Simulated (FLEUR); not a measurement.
## VS2: energy against a fixed spin moment

Aim: the energy of VS2 as a function of its total spin moment.

Main program and level: FLEUR MaX-R8.1; PBE; all-electron FLAPW, Dirac cores, scalar-relativistic bands.

Most raw output is cut from this account.

## 1. Set-up

Symmetry: P-3m1, No. 164, trigonal system. The conventional cell has a = 3.270 Å, b = 3.270 Å, c = 5.933 Å, α = 90.00°, β = 90.00°, γ = 120.00°. V has 6 S at 2.36 Å nearest. S has 3 V at 2.36 Å nearest. Farther neighbours and most contacts between anions are not listed.

The cell comes from a database of computed structures and need not be the stable phase.

## 2. The free run

The free run tells which range of moments is worth scanning.

inpgen writes inp.xml from crystal.txt; cutoffs, mixing, functional, smearing and local orbitals are then set in the file. The k list default-1 (kpts.xml, not shown) is a Γ-centred 8×8×4 mesh; where the ranks do not divide the number of points, some are split in two of half the weight.

Input file inp.xml:

```
<?xml version="1.0" encoding="UTF-8" standalone="no"?>
<fleurInput fleurInputVersion="0.39">
   <comment>
      VS2
   </comment>
   <calculationSetup>
      <cutoffs Kmax="4.36" Gmax="13.1" GmaxXC="13.1" numbands="0"/>
      <scfLoop itmax="130" minDistance="0.00002" maxIterBroyd="15" imix="Anderson" alpha="0.05" precondParam="0.0" spinf="2.0" sdNocoIR="T"/>
      <coreElectrons ctail="T" frcor="F" kcrel="0" coretail_lmax="0"/>
      <xcFunctional name="pbe" relativisticCorrections="F"/>
      <magnetism jspins="2"/>
      <soc l_soc="F" theta="0.0" phi="0.0" spav="F"/>
      <expertModes spex="0" secvar="F"/>
      <geometryOptimization l_f="F" forcealpha="1.0" forcemix="BFGS" epsdisp="0.00001" epsforce="0.00001"/>
      <ldaU l_linMix="F" mixParam="0.05" spinf="1.0"/>
   </calculationSetup>
   <cell>
      <bzIntegration valenceElectrons="25.0" mode="hist" fermiSmearingEnergy="0.00293995">
         <kPointListSelection listName="default-1"/>
         <xi:include xmlns:xi="http://www.w3.org/2001/XInclude" href="kpts.xml"> </xi:include>
      </bzIntegration>
      <xi:include xmlns:xi="http://www.w3.org/2001/XInclude" href="sym.xml"> </xi:include>
      <bulkLattice scale="1.0">
         <bravaisMatrix>
            <row-1>    6.1787717991218489     0.0000000000377945     0.0000000000000000</row-1>
            <row-2>   -3.0893858995892707     5.3509733421994046     0.0000000000000000</row-2>
            <row-3>    0.0000000000000000     0.0000000000000000    11.2118807228957618</row-3>
         </bravaisMatrix>
      </bulkLattice>
   </cell>
   <atomSpecies>
      <species name="Vanadium (2.001" element="V" atomicNumber="23">
         <mtSphere radius="2.63" gridPoints="869" logIncrement="0.014"/>
         <atomicCutoffs lmax="10" lnonsphr="8"/>
         <electronConfig flipSpins="F">
            <coreConfig>(1s1/2) (2s1/2) (2p1/2) (2p3/2)</coreConfig>
            <valenceConfig>(3s1/2) (3p1/2) (3p3/2) (4s1/2) (3d3/2) (3d5/2)</valenceConfig>
            <stateOccupation state="(3d3/2)" spinUp="0.7005" spinDown="0.4995"/>
            <stateOccupation state="(3d5/2)" spinUp="1.8" spinDown="0.0"/>
         </electronConfig>
         <energyParameters s="4" p="4" d="3" f="4"/>
         <lo type="SCLO" l="0" n="3" eDeriv="0"/>
         <lo type="SCLO" l="1" n="3" eDeriv="0"/>
      </species>
      <species name="Sulfur (S)" element="S" atomicNumber="16">
         <mtSphere radius="1.72" gridPoints="569" logIncrement="0.02"/>
         <atomicCutoffs lmax="6" lnonsphr="4"/>
         <electronConfig flipSpins="F">
            <coreConfig>(1s1/2) (2s1/2) (2p1/2) (2p3/2)</coreConfig>
            <valenceConfig>(3s1/2) (3p1/2) (3p3/2)</valenceConfig>
            <stateOccupation state="(3p1/2)" spinUp="0.666667" spinDown="0.666667"/>
            <stateOccupation state="(3p3/2)" spinUp="1.333333" spinDown="1.333333"/>
         </electronConfig>
         <energyParameters s="3" p="3" d="3" f="4"/>
      </species>
   </atomSpecies>
   <atomGroups>
      <atomGroup species="Vanadium (2.001">
         <relPos label="                   1">.0000000000 .0000000000 .0000000000</relPos>
         <force calculate="T" relaxXYZ="TTT"/>
      </atomGroup>
      <atomGroup species="Sulfur (S)">
         <relPos label="                   2">-1.000/3.000 1.000/3.000 -.2393766700</relPos>
         <relPos label="                   3">1.000/3.000 -1.000/3.000 .2393766700</relPos>
         <force calculate="T" relaxXYZ="TTT"/>
      </atomGroup>
   </atomGroups>
   <output dos="F" band="F" slice="F">
      <bandDOS minEnergy="-.5*Htr" maxEnergy="0.5*Htr" sigma="0.015" storeEVData="T"/>
      <plotting iplot="0" polar="F">
         <plot TwoD="T" vec1="  1.0  0.0  0.0" vec2="  0.0  1.0  0.0" vec3="  0.0  0.0  1.0" zero="  0.0  0.0  0.0" file="plot"/>
      </plotting>
      <moessbauerParams electricFieldGradient="F" isomerShift="F" coreHyperfine="F" valenceHyperfine="F"/>
   </output>
</fleurInput>
```

Input file crystal.txt:

```
VS2
&input film=F cartesian=F /
3.26966522751  0.00000000002  0.00000000000
-1.63483261377  2.83161314888  0.00000000000
0.00000000000  0.00000000000  5.93307177000
1.8897261246
1.0 1.0 1.0

3
23 0.00000000000  0.00000000000  0.00000000000 : 2.001
16 0.66666666667  0.33333333333  0.76062333000
16 0.33333333333  0.66666666667  0.23937667000

&kpt div1=8 div2=8 div3=4 gamma=T /
```

On the command line:

```console
OMP_NUM_THREADS=1 inpgen -f crystal.txt > inpgen.log  # inp.xml is then edited as shown
OMP_NUM_THREADS=1 mpirun -n 4 fleur_MPI > fleur.log
```

It took 39 s on 4 MPI ranks of AMD EPYC 9R14 (Zen 4), shared host; peak memory 0.31 GiB.

Spin moment in the muffin-tin sphere by atom:

```csv
atom,spin moment in the muffin-tin sphere (μB)
V1,0.666
S2,-0.024
S3,-0.024
```

This step gave:

| Item | Value |
| --- | --- |
| free energy | -47560.3588 eV |
| program's band gap on this mesh (in a metal only a level spacing) | 0.006292 eV |
| magnetization | 0.6328 μB |
| final state | ferromagnetic |

After 28 cycles the largest moment stands at 0.666 μB.

## 3. No spin polarisation

Changes to inp.xml since step 2:

```diff
@@ -10,3 +10,3 @@
       <xcFunctional name="pbe" relativisticCorrections="F"/>
-      <magnetism jspins="2"/>
+      <magnetism jspins="1"/>
       <soc l_soc="F" theta="0.0" phi="0.0" spav="F"/>
@@ -31,3 +31,3 @@
    <atomSpecies>
-      <species name="Vanadium (2.001" element="V" atomicNumber="23">
+      <species name="Vanadium (V)" element="V" atomicNumber="23">
          <mtSphere radius="2.63" gridPoints="869" logIncrement="0.014"/>
@@ -37,4 +37,4 @@
             <valenceConfig>(3s1/2) (3p1/2) (3p3/2) (4s1/2) (3d3/2) (3d5/2)</valenceConfig>
-            <stateOccupation state="(3d3/2)" spinUp="0.7005" spinDown="0.4995"/>
-            <stateOccupation state="(3d5/2)" spinUp="1.8" spinDown="0.0"/>
+            <stateOccupation state="(3d3/2)" spinUp="0.600000" spinDown="0.600000"/>
+            <stateOccupation state="(3d5/2)" spinUp="0.900000" spinDown="0.900000"/>
          </electronConfig>
@@ -57,3 +57,3 @@
    <atomGroups>
-      <atomGroup species="Vanadium (2.001">
+      <atomGroup species="Vanadium (V)">
          <relPos label="                   1">.0000000000 .0000000000 .0000000000</relPos>
```

Changes to crystal.txt since step 2:

```diff
@@ -9,3 +9,3 @@
 3
-23 0.00000000000  0.00000000000  0.00000000000 : 2.001
+23 0.00000000000  0.00000000000  0.00000000000
 16 0.66666666667  0.33333333333  0.76062333000
```

Wall time 17 s (4 MPI ranks); peak memory 0.27 GiB.

Read from the output:

* free energy: -47560.3469 eV
* program's band gap on this mesh (in a metal only a level spacing): 0.01246 eV
* final state: non-magnetic (no spin polarisation)

Its energy lies +12.0 meV a cell from the free run's.

## 4. Moment fixed at 0.616 μB

Two Fermi energies hold the total moment; the run starts from the free run's density.

Changes to inp.xml since step 3:

```diff
@@ -10,3 +10,3 @@
       <xcFunctional name="pbe" relativisticCorrections="F"/>
-      <magnetism jspins="1"/>
+      <magnetism jspins="2" fixed_moment="0.616"/>
       <soc l_soc="F" theta="0.0" phi="0.0" spav="F"/>
@@ -31,3 +31,3 @@
    <atomSpecies>
-      <species name="Vanadium (V)" element="V" atomicNumber="23">
+      <species name="Vanadium (2.001" element="V" atomicNumber="23">
          <mtSphere radius="2.63" gridPoints="869" logIncrement="0.014"/>
@@ -37,4 +37,4 @@
             <valenceConfig>(3s1/2) (3p1/2) (3p3/2) (4s1/2) (3d3/2) (3d5/2)</valenceConfig>
-            <stateOccupation state="(3d3/2)" spinUp="0.600000" spinDown="0.600000"/>
-            <stateOccupation state="(3d5/2)" spinUp="0.900000" spinDown="0.900000"/>
+            <stateOccupation state="(3d3/2)" spinUp="0.7005" spinDown="0.4995"/>
+            <stateOccupation state="(3d5/2)" spinUp="1.8" spinDown="0.0"/>
          </electronConfig>
@@ -57,3 +57,3 @@
    <atomGroups>
-      <atomGroup species="Vanadium (V)">
+      <atomGroup species="Vanadium (2.001">
          <relPos label="                   1">.0000000000 .0000000000 .0000000000</relPos>
```

On the command line:

```console
OMP_NUM_THREADS=1 mpirun -n 4 fleur_MPI > fleur.log
```

The job ended after 19 s (4 MPI ranks; peak memory 0.3 GiB).

Numbers from this step:

- magnetization: 0.616 μB

Its energy lies +0.0 meV a cell from the free run's.

## 5. Moment fixed at 0.771 μB

Changes to inp.xml since step 4:

```diff
@@ -10,3 +10,3 @@
       <xcFunctional name="pbe" relativisticCorrections="F"/>
-      <magnetism jspins="2" fixed_moment="0.616"/>
+      <magnetism jspins="2" fixed_moment="0.771"/>
       <soc l_soc="F" theta="0.0" phi="0.0" spav="F"/>
```

Run time: 26 s. Hardware: 4 MPI ranks; peak memory 0.31 GiB.

Read from the output:

| Quantity | Value |
| --- | --- |
| magnetization | 0.771 μB |

Its energy lies +3.0 meV a cell from the free run's.

## 6. Moment fixed at 0.462 μB

Changes to inp.xml since step 5:

```diff
@@ -10,3 +10,3 @@
       <xcFunctional name="pbe" relativisticCorrections="F"/>
-      <magnetism jspins="2" fixed_moment="0.771"/>
+      <magnetism jspins="2" fixed_moment="0.462"/>
       <soc l_soc="F" theta="0.0" phi="0.0" spav="F"/>
```

It took 27 s on 4 MPI ranks; peak memory 0.29 GiB.

This step gave:

```
magnetization : 0.462 μB
```

Its energy lies +2.8 meV a cell from the free run's.

## 7. An attempt with other settings

A slip in the input shows what the program catches and what it lets pass.

Changes to inp.xml since step 2:

```diff
@@ -7,3 +7,3 @@
       <cutoffs Kmax="4.36" Gmax="13.1" GmaxXC="13.1" numbands="0"/>
-      <scfLoop itmax="130" minDistance="0.00002" maxIterBroyd="15" imix="Anderson" alpha="0.05" precondParam="0.0" spinf="2.0" sdNocoIR="T"/>
+      <scfLoop itmax="50" minDistance="0.00002" maxIterBroyd="15" imix="Anderson" alpha="0.05" precondParam="0.0" spinf="2.0" sdNocoIR="T"/>
       <coreElectrons ctail="T" frcor="F" kcrel="0" coretail_lmax="0"/>
```

Changes to crystal.txt since step 2:

```diff
@@ -13,2 +13,2 @@
 
-&kpt div1=8 div2=8 div3=4 gamma=T /
+&kpt div1=1 div2=1 div3=1 gamma=T /
```

On the command line:

```console
OMP_NUM_THREADS=1 inpgen -f crystal.txt > inpgen.log  # inp.xml is then edited as shown
OMP_NUM_THREADS=4 fleur_MPI > fleur.log
```

Run time: 22 s. Hardware: 1 MPI rank; peak memory 0.09 GiB.

Convergence was reached, yet the input spoils the result.

The fault in the input: one k-point for a small cell.

The two runs compared:

```csv
quantity,this run,first run,difference
largest moment (μB),1.9686,0.66625,1.30
magnetization (μB),2.0623,0.6328,1.43
free energy (eV),-47549.28,-47560.36,11.1
```

One result that differs is the magnetization, 2.06 μB against 0.633 μB.

A single point can't sample the zone of a small cell; the mesh must follow the cell's size.

## 8. E(M)

The other moments were run in the same way.

The energy over the lowest by total spin moment:

```csv
total spin moment (μB a cell),energy over the lowest (meV a cell)
0.000,12.0
0.154,10.7
0.308,7.22
0.462,2.80
0.616,0.0307
0.633,0
0.771,2.97
0.925,15.3
1.079,43.6
1.233,103
```

Moment, largest sphere moment against total spin moment:

```csv
total spin moment (μB a cell),"moment, largest sphere moment (μB)"
0.000,0
0.154,0.166
0.308,0.330
0.462,0.492
0.616,0.649
0.633,0.666
0.771,0.803
0.925,0.951
1.079,1.09
1.233,1.17
```

## 9. Outcome

| Item | Value |
| --- | --- |
| moment of the free run | 0.633 μB a cell |
| moment of the lowest point | 0.633 μB a cell |
| energy of the spinless run | 12.0 meV a cell over the lowest |

**Reading.** The lowest point lies 12.0 meV a cell under the spinless run, in free energy at a smearing of 0.08 eV. The point at zero is the spinless run. Opposed orders, which also have no total moment, were not run.

[Logs and program files are shortened in this print: banners, set-up blocks, solver, clock and traceback lines can be left out without a mark of their own.]

[Logs are printed without paths, hosts, clocks, repeated set-up lines and the standing remarks that a program may print on its own settings, such as how far it seeks lower states.]

[Hosts, paths, dates, database ids (printed as entryN), source tags and the programs' standing remarks are cut or masked in the printed files.]

[Where a cell is said to come from a database of computed structures, the database is the Materials Project.]
